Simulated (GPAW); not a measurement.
**Energy-loss spectra of ZnO (zincite) at finite momentum**

What would EELS show for ZnO (zincite) at finite q?

Main program and level: GPAW 26.7.0; DFT, PBE, plane-wave PAW (GPAW data sets), scalar-relativistic, RPA, finite momentum transfer.

**1. Set-up**

The structure is hexagonal, space group P6_3mc (No. 186). The conventional cell has a = 3.249 Å, b = 3.249 Å, c = 5.206 Å, α = 90.00°, β = 90.00°, γ = 120.00°. Zn has 4 O at 1.97 to 1.98 Å nearest. O has 4 Zn at 1.97 to 1.98 Å nearest. Farther neighbours and most contacts between anions are not listed.

As a file:

```cif
data_structure
_symmetry_space_group_name_H-M 'P6_3mc'
_symmetry_Int_Tables_number 186
_cell_length_a 3.2493
_cell_length_b 3.2493
_cell_length_c 5.2057
_cell_angle_alpha 90.000
_cell_angle_beta 90.000
_cell_angle_gamma 120.000
_cell_volume 47.60
loop_
_atom_site_label
_atom_site_type_symbol
_atom_site_symmetry_multiplicity
_atom_site_Wyckoff_symbol
_atom_site_fract_x
_atom_site_fract_y
_atom_site_fract_z
_atom_site_occupancy
Zn1 Zn 2 b 0.66667 0.33333 0.00000 1
O1 O 2 b 0.33333 0.66667 0.87901 1
```

**2. Loss at finite momentum**

At finite momentum transfer the loss function −Im 1/ε shows plasmons and single-particle transitions.

File eels.py:

```python
import numpy as np
from gpaw.response.df import DielectricFunction

df = DielectricFunction('full.gpw', frequencies={'type': 'nonlinear', 'domega0': 0.03, 'omega2': 8},
                        ecut=50,
                        eta=0.15,
                        nbands=42,
                        txt='df.txt')
for i, q_c in enumerate([[0.0833333333, 0.0000000000, 0.0000000000], [0.1666666667, 0.0000000000, 0.0000000000], [0.2500000000, 0.0000000000, 0.0000000000], [0.3333333333, 0.0000000000, 0.0000000000], [0.4166666667, 0.0000000000, 0.0000000000]]):
    df.get_eels_spectrum(xc='RPA', q_c=np.array(q_c), filename=f'eels_{i}.csv')
```

The run is started by

```console
> OMP_NUM_THREADS=1 python eels.py
```

Numbers of over 12 decimals in the logs are rounded to 6 here.

What it wrote:

```text
Using integrator: PointIntegrator
NonLinearFrequencyDescriptor(from 0.000 to 53.918 eV, 475 points)
Nonperiodic BCs:  [False False False]
Using integrator: PointIntegrator
NonLinearFrequencyDescriptor(from 0.000 to 53.918 eV, 475 points)
Nonperiodic BCs:  [False False False]

Calculating chi0 body with:
    Ground state adapter containing:
    Number of spins: 1
    Number of kpoints: 864
    Number of irreducible kpoints: 100
    Number of completely occupied states: 18
    Number of partially occupied states: 18

    Linear response parametrization:
    q_c: [0.0833333333, 0.0, 0.0]
    Number of frequency points: 475
    Planewave cutoff: 50.0
    Number of bands: 42
    Number of planewaves: 35
    Broadening (eta): 0.15

Integrating chi0 body.

Symmetries of q_c:
    Direct symmetries (Uq -> q): 2
    Indirect symmetries (TUq -> q): 0
In total 2 allowed symmetries.

468 groups of equivalent kpoints. 45.833333% reduction.

Integral kind: spectral function
```

Run time: 2.1 min. Hardware: 1 thread of Intel Xeon Platinum 8488C (Sapphire Rapids), shared host; peak memory 0.27 GiB.

This step gave:

```
centre of weight of the strongest loss peak in the window : 20.34 eV
```

The loss function −Im 1/ε(q,E) has structure finer than the step of the table below, so its rows give means over 2 eV, whole bins alone (the curve runs from 0 to 30.1 eV). Peaks (eV: height): q = 0.19 Å⁻¹ 19.4: 1.57; q = 0.37 Å⁻¹ 19.9: 1.45; q = 0.56 Å⁻¹ 19.9: 1.26; q = 0.74 Å⁻¹ 20.1: 1.05; q = 0.93 Å⁻¹ 19.0: 0.876, 29.1: 0.749.

The momentum lies along (0.87, 0.50, 0.00); shown as far as the bands summed reach, 30 eV. The loss function −Im 1/ε(q,E) by energy loss; means over each step:

```tsv
energy loss (eV)	q = 0.19 Å⁻¹	q = 0.37 Å⁻¹	q = 0.56 Å⁻¹	q = 0.74 Å⁻¹	q = 0.93 Å⁻¹
2	0.0686	0.0452	0.0222	0.00988	0.00552
4	0.0935	0.0899	0.0785	0.0558	0.0316
6	0.120	0.109	0.0982	0.0899	0.0785
8	0.170	0.164	0.153	0.140	0.128
10	0.175	0.175	0.181	0.184	0.178
12	0.300	0.311	0.306	0.295	0.281
14	0.354	0.345	0.340	0.335	0.329
16	0.722	0.695	0.654	0.609	0.562
18	1.03	1.00	0.955	0.887	0.795
20	1.46	1.35	1.18	0.998	0.832
22	1.13	1.07	0.979	0.867	0.740
24	0.899	0.888	0.855	0.792	0.714
26	0.657	0.661	0.654	0.633	0.593
28	0.567	0.580	0.605	0.632	0.657
```

**3. Results**

```
centre of weight of the strongest loss peak in the window (loss at finite momentum, q = 0.19 per Å) : 20.3 eV
```

What this shows: At q = 0.19 Å⁻¹ the loss function has distinct maxima near 19.4 eV and 21.4 eV. Heights and fine structure depend on the k-mesh and the broadening typed. The window ends at 30 eV, and stronger loss can lie above it. Excitons are missing, and the PBE gap sets the onset of loss too low as a rule.

[Machine, clock and banner lines and Python warnings are left out of the logs.]

[Logs are printed without paths, hosts, clocks, repeated set-up lines and the standing remarks that a program may print on its own settings, such as how far it seeks lower states.]

[Hosts, paths, dates, database ids (printed as entryN), source tags and the programs' standing remarks are cut or masked in the printed files.]
